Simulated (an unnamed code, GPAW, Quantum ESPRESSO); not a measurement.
# Monolayer T-TiS2: surface electronic structure, part 2 of 8

Aim: the bands that angle-resolved photoemission would see on monolayer T-TiS2, and the vacuum level.

unnamed code, Quantum ESPRESSO 7.5 and GPAW 26.7.0; DFT, LDA, plane-wave PAW, default files, scalar-relativistic (the session's first sound run).

So far. Step 2 (The crystal that the slab is cut from): At this lattice the functional leaves a pressure of -5.5 GPa, which narrows the bands against the functional's own equilibrium. At the Fermi level the DOS is 0.34 states/eV a cell, a small value.

### 3. Relaxation

System of this step: TiS2. The cell holds 3 atoms: 2 S and 1 Ti. Cell: a = 3.426 Å, b = 3.426 Å, c = 17.803 Å, α = 90.0°, β = 90.0°, γ = 120.0°. It derives from TiS2. How the cell was made: sheets cut from a layered crystal; 1 sheet. Regions: L1, 1 atom (1 S); L2, 1 atom (1 Ti); L3, 1 atom (1 S). Vacuum lies along c.

Levels and vacuum steps follow bond lengths, so the atoms are relaxed first. A dispersion term is on. Its parameters are those fitted for PBE, a rough choice beside LDA, which binds strongly by itself.

input.yaml

```yaml
crystal:
  lattice:
    - [3.425741693, 0.0, 0.0]
    - [-1.712870846, 2.966779333, 0.0]
    - [0.0, 0.0, 17.8031642776]
  atoms:
    - { symbol: S, position: [0.666666667, 0.333333333, 0.578726574] }
    - { symbol: Ti, position: [0.333333333, 0.666666667, 0.499902477] }
    - { symbol: S, position: [0.0, 0.0, 0.421273426] }
kpoints:
  mp_grid: { grid: [12, 12, 1] }
scf:
  occupations: { method: fermi_dirac, width: 0.05 }
  n_extra_bands: 8
hamiltonian:
  xc: lda
  pseudopotentials: { kind: paw }
  dispersion: d3bj
output:
  forces: true
  write_potential: true
  volumetric_format: []
relax:
  f_tol: 0.03
  max_steps: 45
  cell: { fix: [c, alpha, beta] }
```

Started as:

```
$ dft run input.yaml --threads 4 --pin off --max-ram 12288MiB --backend cpu --events-out ev --progress --plain --runs-dir out
```

Numbers of over 12 decimals in the logs are rounded to 6 here.

The program printed:

```text
Warning: the engine holds no damping parameters fitted to this dispersion correction and functional, so the run takes those fitted to pbe (hamiltonian.dispersion, under Limitations)
[...]
Crystal: 3 atoms, lattice volume = 180.941 Å³
Basis set: ecut = 420 eV, 3551 PW (Γ)
Bands: 20, of which v1, the nominal top of the filled ones, is band 12 counted from 1 (11 counted from 0)
Symmetry: 6 space group operations
[...]
k-points: 19 of 144 (time reversal used)
[...]
SCF iter   1: F=—  HF=-4194.054305 eV  |F-HF|=—  |Δ(HF+E_count)|=         —  Δρ=3.86e-3  dr2=3.95e-2  ethr=1.77e-3  ⟨swp⟩=8.7  Hψ=2559  notcnv=0  defer=7
[...]
SCF iter   8: F=-4194.050305 eV  HF=-4194.050305 eV  |F-HF|=4.66e-8  |Δ(HF+E_count)|=   1.20e-8  Δρ=4.50e-6  dr2=4.66e-8  ethr=4.17e-10  ⟨swp⟩=9.9  Hψ=2106  notcnv=0
SCF 1 converged in 8 iterations: F = -4194.050305 eV  dr2 = 4.66e-8
[...]
relax step   1: F+E_penalty+E_count = -4194.05030455 eV  Δ(F+E_penalty+E_count) = +0.000e0 eV  max|allowed force component| = 4.746e-1 eV/Å  Δτ_max = 0.0000 Å  P = -2.289 GPa  Ω = 180.941 Å³  fix = [c, alpha, beta]  reactions: c -1.158 GPa  (8 SCF iters, dr2 threshold 1.00e-7 eV, accepted)
Crystal: 3 atoms, lattice volume = 166.591 Å³
Basis set: ecut = 420 eV, 3299 PW (Γ)
[...]
iter 1 solved again at ethr=5.12e-4 eV; its pass at ethr=3.10e-3 eV (dr2=1.23e-1 eV) is discarded
[...]
SCF iter   6: F=-4194.180863 eV  HF=-4194.180863 eV  |F-HF|=7.63e-8  |Δ(HF+E_count)|=   8.28e-7  Δρ=1.06e-5  dr2=2.18e-7  ethr=1.25e-9  ⟨swp⟩=10.4  Hψ=2704  notcnv=0
SCF 2 converged in 6 iterations: F = -4194.180863 eV  dr2 = 2.18e-7
relax step   2: F+E_penalty+E_count = -4194.18086276 eV  Δ(F+E_penalty+E_count) = -1.306e-1 eV  max|allowed force component| = 2.273e-1 eV/Å  Δτ_max = 0.0388 Å  P = -0.533 GPa  Ω = 166.591 Å³  energy of the carried Pulay correction = +7.031e-4 eV  fix = [c, alpha, beta]  reactions: c -0.625 GPa  (6 SCF iters, dr2 threshold 3.00e-7 eV, accepted)
Crystal: 3 atoms, lattice volume = 165.627 Å³
Basis set: ecut = 420 eV, 3287 PW (Γ)
[...]
SCF iter   6: F=-4194.184030 eV  HF=-4194.184030 eV  |F-HF|=1.28e-7  |Δ(HF+E_count)|=   1.32e-7  Δρ=8.28e-6  dr2=1.38e-7  ethr=3.10e-10  ⟨swp⟩=8.8  Hψ=2511  notcnv=0
SCF 3 converged in 6 iterations: F = -4194.184030 eV  dr2 = 1.38e-7
relax step   3: F+E_penalty+E_count = -4194.18402963 eV  Δ(F+E_penalty+E_count) = -3.167e-3 eV  max|allowed force component| = 1.309e-1 eV/Å  Δτ_max = 0.0223 Å  P = +0.235 GPa  Ω = 165.627 Å³  energy of the carried Pulay correction = +7.524e-4 eV  fix = [c, alpha, beta]  reactions: c +0.353 GPa  (6 SCF iters, dr2 threshold 3.00e-7 eV, accepted)
[...]
relax step   4: F+E_penalty+E_count = -4194.18527476 eV  Δ(F+E_penalty+E_count) = -1.245e-3 eV  max|allowed force component| = 3.264e-3 eV/Å  Δτ_max = 0.0102 Å  P = -0.004 GPa  Ω = 165.534 Å³  energy of the carried Pulay correction = +7.572e-4 eV  fix = [c, alpha, beta]  reactions: c -0.014 GPa  (5 SCF iters, dr2 threshold 3.00e-7 eV, accepted)
[...]
SCF iter   1: F=—  HF=-4194.184793 eV  |F-HF|=—  |Δ(HF+E_count)|=         —  Δρ=3.73e-5  dr2=2.16e-7  ethr=3.41e-6  ⟨swp⟩=3.0  Hψ=3596  notcnv=0
eigensolver tolerance schedule: the retry pair's looser diagonalisation over-reported the residual by 3782.94 of it (diagonalisation noise at an unbounded share of the residual, at the tolerance the schedule requests for it); recorded, not acted on — ethr = c·dr2/N_el stays at c = 1.0e-1
[...]
SCF iter   2: F=—  HF=-4194.184753 eV  |F-HF|=—  |Δ(HF+E_count)|=   3.93e-5  Δρ=2.36e-5  dr2=1.39e-6  ethr=9.01e-10  ⟨swp⟩=4.2  Hψ=847  notcnv=0
[...]
SCF iter   6: F=-4194.184753 eV  HF=-4194.184753 eV  |F-HF|=3.46e-11  |Δ(HF+E_count)|=  4.82e-11  Δρ=8.21e-8  dr2=6.40e-12  ethr=1.00e-12  ⟨swp⟩=7.7  Hψ=2272  notcnv=0
SCF 5 converged in 6 iterations: F = -4194.184753 eV  dr2 = 6.40e-12
relax step   5: F+E_penalty+E_count = -4194.18475303 eV  Δ(F+E_penalty+E_count) = +5.217e-4 eV  max|allowed force component| = 3.283e-3 eV/Å  Δτ_max = 0.0000 Å  P = -0.007 GPa  Ω = 165.534 Å³  fix = [c, alpha, beta]  reactions: c -0.016 GPa  stress off target by 3.14e-3 GPa on what of the cell is left free  SCF on the basis re-selected at this cell (its energy is not comparable with the rows above)  (6 SCF iters)
basis re-selected at this cell: Δ(F+E_penalty+E_count) = +5.217e-4 eV, ΔP = -0.003 GPa vs the last step (what re-selecting the basis moved, of the pressure what is left beyond the Pulay correction that the steps carried, after the strain that the cell walked since its last selection, with what the two solves' SCF thresholds leave and, on support functions, any second-order correction that the steps lacked; it is no m [...]
WARN: The output density's exchange-correlation potential varies sharply where the density is thin. Do not read a vacuum level from v_tot or v_xc, or from such a field of the output density. On a cell that repeats whose density bears no net charge and no dipole along the vacuum's axis use v_es (v_loc + v_h of the components); under efield.dipole_correction with no amplitude use v_es + v_field, which holds any externa [...]
SCF converged after 6 iterations
Free energy (F): -4194.184753 eV
[...]
Internal energy: -4194.179247 eV  (E = F + TS)
E sigma→0 (E₀):  -4194.182000 eV
Entropy (-TS):   -0.005506 eV (-1.835 meV/atom)
Fermi energy:    -1.316391 eV
[...]
--- Forces (eV/Å), atoms counted from 1 ---
  atom   1  S     -0.00000000     0.00000000    -0.00327908
  atom   2  Ti     0.00000000    -0.00000000     0.00024499
  atom   3  S      0.00000000    -0.00000000     0.00304447
  max |Σ_I F_I| component: 1.04e-5 eV/Å
--- Stress (GPa, compression-positive) ---
       -0.003141       0.000000       0.000000
        0.000000      -0.003141      -0.000000
        0.000000      -0.000000      -0.015900
  P = ⅓ Tr σ = -0.0074 GPa (-0.074 kbar)
--- Band table (eV; the first three rows and the last of 19) ---
  k-point 0: bands = [... 8 lower, -3.9105, -2.8954, -0.8819, -0.8819, -0.6766, -0.6766, -0.2051, 2.8123, ... 4 higher]
  k-point 1: bands = [... 8 lower, -3.8776, -2.6097, -1.7453, -1.4169, -0.4967, -0.1604, 0.0527, 2.4657, ... 4 higher]
  k-point 2: bands = [... 8 lower, -3.8064, -3.0152, -2.2982, -1.9515, -0.6302, 0.3028, 0.4060, 1.9866, ... 4 higher]
  k-point 18: bands = [... 8 lower, -5.5042, -4.0821, -3.7471, -3.7471, 0.2168, 0.6023, 0.6023, 2.3856, ... 4 higher]
--- Relaxed structure (4 steps of the walk, 4 accepted, 1 SCFs on fresh bases) ---
  F+E_penalty+E_count = -4194.18475303 eV   max|allowed force component| = 3.283e-3 eV/Å   (the final SCF, on the basis selected at the relaxed cell)
  cell:  # Å, volume = 165.5337 Å³
    - [3.276645, -2.761112349966498e-10, 0]
    - [-1.638322, 2.837657, 0]
    - [0, 0, 17.8031642776]
  atoms:
    - { symbol: S, position: [0.666667, 0.333333, 0.580177] }
    - { symbol: Ti, position: [0.333333, 0.666667, 0.499967] }
    - { symbol: S, position: [-5.828741353051414e-19, -2.914370676525719e-19, 0.419758] }
```

The job ended after 4.9 s (4 threads of Intel Xeon Platinum 8488C (Sapphire Rapids), shared host; peak memory 0.5 GiB; 18 s of CPU time).

Step by step:

```tsv
step	energy less that of the first step (eV)	largest force component (eV/Å)	pressure (GPa)	volume (Å³)
1	0.0000	0.4746	-2.29	180.94
2	-0.1306	0.2273	-0.53	166.59
3	-0.1337	0.1309	0.23	165.63
4	-0.1350	0.0033	0.00	165.53
5*	-0.1344	0.0033	-0.01	165.53
```

Relaxation steps marked * repeat the geometry before them on a plane-wave basis chosen anew for their cell, so energy and pressure can jump there.

Forces are held to the 6 operations that the run works with; a distortion that breaks them can't arise in this run.

```tsv
cell as run	before	after	change
a (Å)	3.426	3.277	-4.4 %
b (Å)	3.426	3.277	-4.4 %
```

The atoms that moved most (Å, along periodic axes as changes of fractional coordinates times the final cell, across vacuum about the mean position):

```tsv
atom	dx	dy	dz	length
S3	0.000	0.000	-0.027	0.027
S1	0.000	0.000	0.026	0.026
```

Final coordinates:

```xyz
3
Lattice="3.2766 0.0000 0.0000 -1.6383 2.8377 0.0000 0.0000 0.0000 17.8032" Properties=species:S:1:pos:R:3
S     1.6383    0.9459   10.3290
Ti    0.0000    1.8918    8.9010
S     0.0000    0.0000    7.4730
```

This step gave:

```yaml
free_energy: -4194.1848 eV
energy_at_zero_smearing: -4194.1820 eV
smearing_term_ts: 0.005506 eV
fermi_energy: -1.316 eV
pressure: -0.007394 GPa
work_function_upper_face: 5.957 eV
work_function_lower_face: 5.957 eV
```

The relaxation ends with a largest force component of 0.0033 eV/Å.

### 4. Bands by layer

The main run: bands along the zone's path, the projected DOS and the planar potential.

input.yaml

```yaml
crystal:
  lattice:
    - [3.2766446163, -3.0e-10, 0.0]
    - [-1.6383223079, 2.837657477, 0.0]
    - [0.0, 0.0, 17.8031642776]
  atoms:
    - { symbol: S, position: [0.6666666667, 0.3333333333, 0.5801774849] }
    - { symbol: Ti, position: [0.3333333333, 0.6666666667, 0.499966917] }
    - { symbol: S, position: [0.0, 0.0, 0.419758075] }
kpoints:
  mp_grid: { grid: [12, 12, 1] }
scf:
  occupations: { method: fermi_dirac, width: 0.05 }
  n_extra_bands: 8
hamiltonian:
  xc: lda
  pseudopotentials: { kind: paw }
output:
  forces: true
  write_potential: true
  volumetric_format: []
  efg: { contact_densities: true }
  dos:
    projected: true
    de: 0.05
    e_range: [-30, 12]
    method: { smearing: { sigma: 0.15, scheme: gaussian } }
  eigenstates:
    kpoints:
      - [0.33333333, 0.33333333, 0.0]
      - [0.31666667, 0.31666667, 0.0]
      - [0.3, 0.3, 0.0]
      - [0.28333333, 0.28333333, 0.0]
      - [0.26666667, 0.26666667, 0.0]
      - [0.25, 0.25, 0.0]
      # [... 40 more points ...]
      - [0.36666667, 0.26666667, 0.0]
      - [0.35, 0.3, 0.0]
    e_range: [-8.0, 4.0]
    unfold:
      supercell_matrix: [[1, 0, 0], [0, 1, 0], [0, 0, 1]]
      layers:
        axis: 3
        edges: [0.195079, 0.439811, 0.466266, 0.53367, 0.560174, 0.804857]
```

The program printed:

```text
Warning: the atoms were moved onto the symmetric positions of the space group found under crystal.symmetry.tolerance 1.0e-5 (fractional; no operation is sought that the atoms, as they stand in a round, miss by more than twice it, and no atom is moved by as much as it), and the run uses the moved positions. Before a round's move an operation carried an atom to 2.05e-5 Å from where it should land, the largest such dist [...]
[...]
Crystal: 3 atoms, lattice volume = 165.534 Å³
Basis set: ecut = 420 eV, 3287 PW (Γ)
Bands: 20, of which v1, the nominal top of the filled ones, is band 12 counted from 1 (11 counted from 0)
Symmetry: 12 space group operations
[...]
k-points: 19 of 144
[...]
SCF iter   1: F=—  HF=-4193.304492 eV  |F-HF|=—  |Δ(HF+E_count)|=         —  Δρ=4.07e-3  dr2=3.96e-2  ethr=1.77e-3  ⟨swp⟩=8.5  Hψ=2548  notcnv=0  defer=9
[...]
SCF iter   7: F=-4193.299976 eV  HF=-4193.299976 eV  |F-HF|=2.18e-8  |Δ(HF+E_count)|=   1.99e-7  Δρ=2.44e-6  dr2=8.48e-9  ethr=4.17e-10  ⟨swp⟩=10.9  Hψ=2559  notcnv=0
SCF 1 converged in 7 iterations: F = -4193.299976 eV  dr2 = 8.48e-9
[...]
NSCF: frozen V_eff on 48 k-points
[...]
SCF converged after 7 iterations
Free energy (F): -4193.299976 eV
[...]
Internal energy: -4193.294469 eV  (E = F + TS)
E sigma→0 (E₀):  -4193.297223 eV
Entropy (-TS):   -0.005506 eV (-1.835 meV/atom)
Fermi energy:    -1.316336 eV
[...]
--- Forces (eV/Å), atoms counted from 1 ---
  atom   1  S      0.00000000     0.00000000     0.08743601
  atom   2  Ti     0.00000000    -0.00000000     0.00000000
  atom   3  S     -0.00000000    -0.00000000    -0.08743601
  max |Σ_I F_I| component: 1.85e-17 eV/Å
[...]
atom   1  S  V_zz =    -2.590581   η = 0.0000   by run symmetry: allowed
            electrostatic potential = -1624.798440 V   contact ρ = 19606.403960 e/Å³
  atom   2  Ti V_zz =    -2.853103   η = 0.0000   by run symmetry: allowed
            electrostatic potential = -2516.136294 V   contact ρ = 56420.968092 e/Å³
  atom   3  S  V_zz =    -2.590581   η = 0.0000   by run symmetry: allowed
            electrostatic potential = -1624.798440 V   contact ρ = 19606.403960 e/Å³
--- Band table (eV; the first three rows and the last of 19) ---
  k-point 0: bands = [... 8 lower, -3.9104, -2.8954, -0.8819, -0.8819, -0.6765, -0.6765, -0.2050, 2.8123, ... 4 higher]
  k-point 1: bands = [... 8 lower, -3.8775, -2.6097, -1.7453, -1.4169, -0.4966, -0.1603, 0.0528, 2.4657, ... 4 higher]
  k-point 2: bands = [... 8 lower, -3.8063, -3.0152, -2.2981, -1.9514, -0.6301, 0.3029, 0.4060, 1.9867, ... 4 higher]
  k-point 18: bands = [... 8 lower, -5.5041, -4.0821, -3.7471, -3.7471, 0.2169, 0.6024, 0.6024, 2.3857, ... 4 higher]
```

It took 2.4 s on 4 threads; peak memory 0.53 GiB; 8.1 s of CPU time.

Numbers from this step:

```yaml
free_energy: -4193.3000 eV
energy_at_zero_smearing: -4193.2972 eV
symmetry_operations: 12
share_of_occupied_states_in_no_projected_shell: 0.01 of the occupied states in the window
dos_at_the_fermi_level: 0.6496 states/eV/cell
```

A(k,E), total over k along the path and E. Zero: Fermi level.

Ten even steps from '_' (0.02 eV⁻¹) to '@' (4.08 eV⁻¹), each cell a mean:
```
......::----------==**##++**++--....________________::::....
__________....::::::::++@@**--------::..________..::::______
____________________..++****::......::----::::::--..________
__________________..==--..--==::............::::..__________
____________....::====..__..--====::............____________
__________::----==**--..__..--++==++++==--------..__________
______..::::..--==--::--::------::..::==--::::::--..________
....::--::..------......::......::......::--------++--::....
++++==::::==++--::....::::::..::----::::::::::::::--++++++++
****++****==::::----==++**++==----==------============++****
::--==**++::::::..::--::..::--::..::::..::--========++==--::
..::--::::====..::::..______..::::..--==::............--::..
----::..::==++++::..____________::======::..............----
##++====++==------..__________..::----------------------==##
--======::..____..::--::::::::::..____::::............::==--
__....______________....::....__________..::........::--..__
__________________________________________..::----::..______
______________________________________________....__________
____________________________________________________________
____________________________________________________________
____________________________________________________________
____________________________________________________________
```
Columns: k along the path (Å⁻¹) from 0 to 3.02; rows upwards: E (eV) from -7.7 to 1.19.

A(k,E), top over k along the path and E. Zero: Fermi level.

Ten even steps from '0' (0.00 eV⁻¹) to '9' (0.93 eV⁻¹), each cell a mean:
```
000111112245443210000000001100
000000011114742221100000011000
000000000016762101122111210000
000000000144135211001111100000
000000123451014443211111000000
000013445741113667754444200000
000143235434343422365333421000
113432344111221131123444574211
665225542111211133222233347666
987785233234443225333444455789
345762331121112212323444456643
124224422210000221453211112431
442125652100000024553211111244
964575333100000133444444444469
456521001232223311123211112354
111100000012221000002311123311
000000000000000000000133332100
000000000000000000000011100000
000000000000000000000000000000
000000000000000000000000000000
000000000000000000000000000000
000000000000000000000000000000
```
Columns: k along the path (Å⁻¹) from 0 to 3.02; rows upwards: E (eV) from -7.7 to 1.19.

A(k,E), middle over k along the path and E. Zero: Fermi level.

Ten even steps from '_' (0.01 eV⁻¹) to '@' (1.80 eV⁻¹), each cell a mean:
```
....::--==++++====++**##**##**--::....____________..--==::..
________....::::::::--**@@**==--==--::....______..--::..____
____________________..------......::--------::::--..________
__________________..::::..::::..______....::::::..__________
________________..::::______..::::..________________________
____________....::::..______..::..::::........______________
________..____..::................__........____..__________
____....____..::..______..______..______..........::....____
----::....::::::........::......::::................::::----
----------::....::::--++**++==--::::::::::::::::::::::::----
__....----..........--::..::--::........::::----------::..__
____......::::..::::..________::::....::::..__________..____
....____..::--==::______________..----::..______________....
--::..::::::::::::..__________..::--::::......____......::--
....::....______..::::::..::::::..____....____________......
____________________..........____________..________....____
____________________________________________........________
____________________________________________________________
____________________________________________________________
____________________________________________________________
____________________________________________________________
____________________________________________________________
```
Columns: k along the path (Å⁻¹) from 0 to 3.02; rows upwards: E (eV) from -7.7 to 1.19.

Peaks of A(k,E) at the labelled points: for each region the eleven nearest the zero at most, each over 6 % of that point's highest, and the highest may be left out; weight and spread sum the levels within three half widths or 0.3 eV, so near peaks share levels. Peaks of the spectral function, the first 40 of 42 rows:

```tsv
point	weight on	E (eV)	A (1/eV)	weight near the peak	rms spread of levels (eV)
K	total	-4.36	4.068	3	0.098
K	total	-2.44	3.68	3	0.158
K	top	-4.36	1.164	0.877	0.101
K	top	-2.72	0.885	0.921	0.166
K	top	-2.46	1.031	0.921	0.166
K	middle	-4.38	0.778	0.527	0.08
K	middle	-2.44	1.044	0.683	0.089
Γ	total	-4.9	1.629	1	0
Γ	total	-2.6	3.282	2	0
Γ	total	-1.58	1.782	1	0
Γ	total	0.56	5.243	5	0.247
Γ	total	1.08	2.397	3	0.222
Γ	top	-4.9	0.399	0.247	0
Γ	top	-2.6	0.547	0.327	0
Γ	top	-1.58	0.518	0.304	0
Γ	top	0.44	1.293	0.839	0.063
Γ	top	1.08	0.388	0.252	0.225
Γ	middle	-4.9	0.616	0.378	0
Γ	middle	-2.6	1.456	0.901	0
Γ	middle	-1.58	0.299	0.138	0
Γ	middle	0.64	2.485	1.978	0.206
M	total	-5.56	1.657	1	0
M	total	-4.28	1.716	1	0
M	total	-2.98	2.147	2	0.172
M	total	-2.68	2.188	2	0.172
M	total	-1.92	1.878	1	0
M	total	-1.1	1.793	1	0
M	total	0.02	1.705	1	0
M	top	-5.56	0.475	0.286	0
M	top	-4.28	0.588	0.35	0
M	top	-2.98	0.524	0.472	0.172
M	top	-2.68	0.52	0.472	0.172
M	top	-1.92	0.564	0.307	0
M	top	-1.1	0.591	0.341	0
M	top	0	0.274	0.155	0
M	middle	-5.56	0.32	0.192	0
M	middle	-4.28	0.219	0.115	0
M	middle	-2.98	0.724	0.647	0.171
M	middle	-2.7	0.643	0.647	0.171
M	middle	-1.94	0.41	0.211	0
```

(Part 2 of 8 ends here.)

[Logs are printed without paths, hosts, clocks, repeated set-up lines and the standing remarks that a program may print on its own settings, such as how far it seeks lower states.]

[Hosts, paths, dates, database ids (printed as entryN), source tags and the programs' standing remarks are cut or masked in the printed files.]

[Maps of the electrostatic potential energy from the unnamed code leave out the sawtooth potential of an applied field or a dipole correction, so their vacuum need not be flat; work functions include it.]
